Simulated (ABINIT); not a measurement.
# SnS2 (P-3m1): G0W0 with and without spin-orbit coupling, part 2 of 2

Is the spin-orbit change of the gap of SnS2 (P-3m1) the same in DFT and in GW?

ABINIT 10.8.3; PBE and many-body steps on it, plane waves. Known limits of the many-body steps: not at the basis limit; screening head approximate; no spin-orbit coupling in some runs; coarse k mesh.

So far. Step 4 (Scalar-relativistic): The gap on the mesh goes from 1.87 eV to 2.74 eV, a correction of +0.86 eV. Step 5 (Empty states on the mesh, 3×3×2 mesh, 170 bands): On this mesh the gap is 1.871 eV.

### 7. With spin-orbit coupling

This step: G0W0 on PBE with spin-orbit coupling, plane waves, norm-conserving pseudopotentials.

File run.abi:

```
acell 3*1.0 Angstrom
rprim 
  3.645599877581 0.000000028408 0.000000000000
  -1.822799963392 3.157182091815 0.000000000000
  0.000000000000 0.000000000000 5.893400000000
ntypat 2
znucl 50 16
natom 3
typat 1 2 2
xred 
  0.000000000000 0.000000000000 0.000000000000
  0.333333333333 0.666666666667 0.252321583226
  0.666666666667 0.333333333333 0.747678416774
pp_dirpath "pseudos"
pseudos "Sn.upf, S.upf"
ecut 38
nspinor 2
ngkpt 3 3 2
nshiftk 1
shiftk 0 0 0
kptopt 1
chksymbreak 0
istwfk *1
occopt 1
irdwfk 1
optdriver 4
nband 156
gwcalctyp 0
ecutsigx 38
symsigma 0
nkptgw 2
kptgw 
  0.0000000000 0.0000000000 0.0000000000
  0.3333333333 0.0000000000 0.5000000000
bdgw 
  31 38
  31 38
ecuteps 4.4
irdscr 1
ppmodel 1
indata_prefix "in"
outdata_prefix "out"
tmpdata_prefix "tmp"
```

Started as:

```bash
OMP_NUM_THREADS=1 mpirun -n 4 abinit run.abi > log
```

Numbers of over 12 decimals in the logs are rounded to 6 here.

Log:

```text
.Version 10.8.3 of ABINIT. v10.8.2 released Aug 2026.

 Symmetries : space group P-3 m 1 (#164); Bravais hP (primitive hexag.)
[... echo of the input left out ...]
== DATASET  1 ==================================================================
-   mpi_nproc: 4, omp_nthreads: 1 (-1 if OMP is not activated)

--- !DatasetInfo
iteration_state: {dtset: 1, }
dimensions: {natom: 3, nkpt: 6, mband: 156, nsppol: 1, nspinor: 2, nspden: 1, mpw: 5179, }
cutoff_energies: {ecut:  38.0, pawecutdg:  -1.0, }
electrons: {nelect:   3.40000000E+01, charge:   0.00000000E+00, occopt:   1.00000000E+00, tsmear:   1.00000000E-02, }

 SIGMA: Calculation of the GW corrections

 Based on a program developped by R.W. Godby, V. Olevano, G. Onida, and L. Reining.
 Incorporated in ABINIT by V. Olevano, G.-M. Rignanese, and M. Torrent.
.Using double precision arithmetic ; gwpc =  8

[... cell and pseudopotentials left out ...]
--------------------------------------------------------------------------------

 ==== K-mesh for the wavefunctions ====
 Number of points in the irreducible wedge :     6
[... list of points left out ...]
 Together with 12 symmetry operations and time-reversal symmetry
 yields    18 points in the full Brillouin Zone.

 ==== Q-mesh for screening function ====
 Number of points in the irreducible wedge :     6
[... list of points left out ...]
 Together with 12 symmetry operations and time-reversal symmetry
 yields    18 points in the full Brillouin Zone.

 vcoul_init : cutoff-mode = AUXILIARY_FUNCTION
 q-points for optical limit:   1
     1)      0.000010    0.000020    0.000030
 setmesh: FFT mesh size selected  =    36x   36x   64
          total number of points  =        82944

 Number of electrons calculated from density =   34.0000; Expected =   34.0000
[...]
number of omega for Sigma on real axis              0
 max omega for Sigma on real axis  [eV]           0.00
 zcut for avoiding poles [eV]                     0.10

 EPSILON^-1 parameters (SCR file):
 dimension of the eps^-1 matrix on file            197
 dimension of the eps^-1 matrix used               197
 number of plane-waves for wavefunctions          5179
 number of bands                                   156
 number of q-points in IBZ                           6
 number of frequencies                               2
 number of real frequencies                          1
 number of imag frequencies                          1

 matrix elements of self-energy operator (all in [eV])

 Perturbative Calculation

--- !SelfEnergy_ee
iteration_state: {dtset: 1, }
kpoint     : [   0.000,    0.000,    0.000, ]
spin       : 1
KS_gap     :    1.922
QP_gap     :    2.806
Delta_QP_KS:    0.883
data: !SigmaeeData |
     Band     E0 <VxcDFT>   SigX SigC(E0)      Z dSigC/dE  Sig(E)    E-E0       E
       31   4.451 -13.623 -16.249   2.430   0.774  -0.293 -13.774  -0.151   4.300
       32   4.451 -13.623 -16.249   2.430   0.774  -0.293 -13.774  -0.151   4.300
       33   4.759 -13.499 -16.058   2.353   0.775  -0.291 -13.659  -0.160   4.599
[...]
--- !SelfEnergy_ee
iteration_state: {dtset: 1, }
kpoint     : [   0.333,    0.000,    0.500, ]
spin       : 1
KS_gap     :    2.380
QP_gap     :    3.269
Delta_QP_KS:    0.889
data: !SigmaeeData |
     Band     E0 <VxcDFT>   SigX SigC(E0)      Z dSigC/dE  Sig(E)    E-E0       E
[...]
37   9.716 -11.068  -6.337  -4.004   0.808  -0.238 -10.481   0.587  10.303
       38   9.716 -11.068  -6.337  -4.004   0.808  -0.238 -10.481   0.587  10.303

== END DATASET(S) ==============================================================
================================================================================

 -outvars: echo values of variables after computation  --------
           etotal      0.0000000000E+00
            nband         156
             nkpt           6
          spgroup         164
 [... the other variables as echoed above ...]

 Calculation completed.
```

Wall time 51 s (4 MPI ranks of Arm Neoverse V2, shared host); peak memory 1.3 GiB.

This step gave:

| Quantity | Value |
| --- | --- |
| G0W0 gap on the points computed | 2.732 eV |
| starting gap on the mesh | 1.871 eV |
| k of the valence top | 0, 0, 0 |
| k of the conduction bottom | 0.3333, 0, 0.5 |
| Z at the valence top | 0.775 |
| Z at the conduction bottom | 0.799 |
| least direct G0W0 gap on the computed points | 2.806 eV |

Against G0W0 in ABINIT (3×3×2 mesh, 78 bands, screening to 119.7 eV, Godby-Needs plasmon pole), the gap moves by −0.004 eV.

### 8. Side by side

Times are wall times on 4 MPI ranks of Arm Neoverse V2, shared host, good to a factor of about two. A run's time includes the screening step that it read.

| run | mesh | bands | screening cutoff (eV) | DFT gap (eV) | gap on the mesh (eV) | direct (eV) | ε∞ used | time |
| --- | --- | --- | --- | --- | --- | --- | --- | --- |
| scalar-relativistic | 3×3×2 | 78 | 119.7 | 1.875 | 2.736 | 2.809 | 12.64 | 14 s |
| with spin-orbit coupling | 3×3×2 | 156 | 119.7 | 1.871 | 2.732 | 2.806 | 12.65 | 2 min |

### 9. Results

```json
{
 "scalar-relativistic": "2.736 eV",
 "with spin-orbit coupling": "2.732 eV",
 "known limits": "not at the basis limit; screening head approximate; no spin-orbit coupling in some runs; coarse k mesh"
}
```

In words: With spin-orbit coupling: −0.004 eV against scalar-relativistic. Bands and cutoff are finite, so the gap is not at the basis limit. The miss can reach some tenths of an eV and take either sign; the mesh is an error of its own. In the G0W0 runs levels were corrected at 2 k points alone, so a gap called «on the mesh» is the least over those, and an edge elsewhere would be missed. The 3×3×2 mesh is coarse for this cell, which bears on the long-range parts of exchange and screening. The long-wavelength limit of the screening leaves out the non-local commutator, which shifts ε∞.

[Paths, hosts, dates, memory and timing lines, banners, echoed tables and standing remarks are left out of the program output.]

[Logs are printed without paths, hosts, clocks, repeated set-up lines and the standing remarks that a program may print on its own settings, such as how far it seeks lower states.]

[Runs of the session that timed out or met a known fault of the program may be left out.]

[Hosts, paths, dates, database ids (printed as entryN), source tags and the programs' standing remarks are cut or masked in the printed files.]

[G0W0 gaps are taken among the corrected bands and points alone; a level outside them can change the order at an edge.]

[Where the unnamed code stands beside ABINIT at settings called matched, ABINIT's density can come from a denser mesh and the files from another edition; pairs whose starting gaps differed by over 0.03 eV were left out, so agreement reads better than it is.]
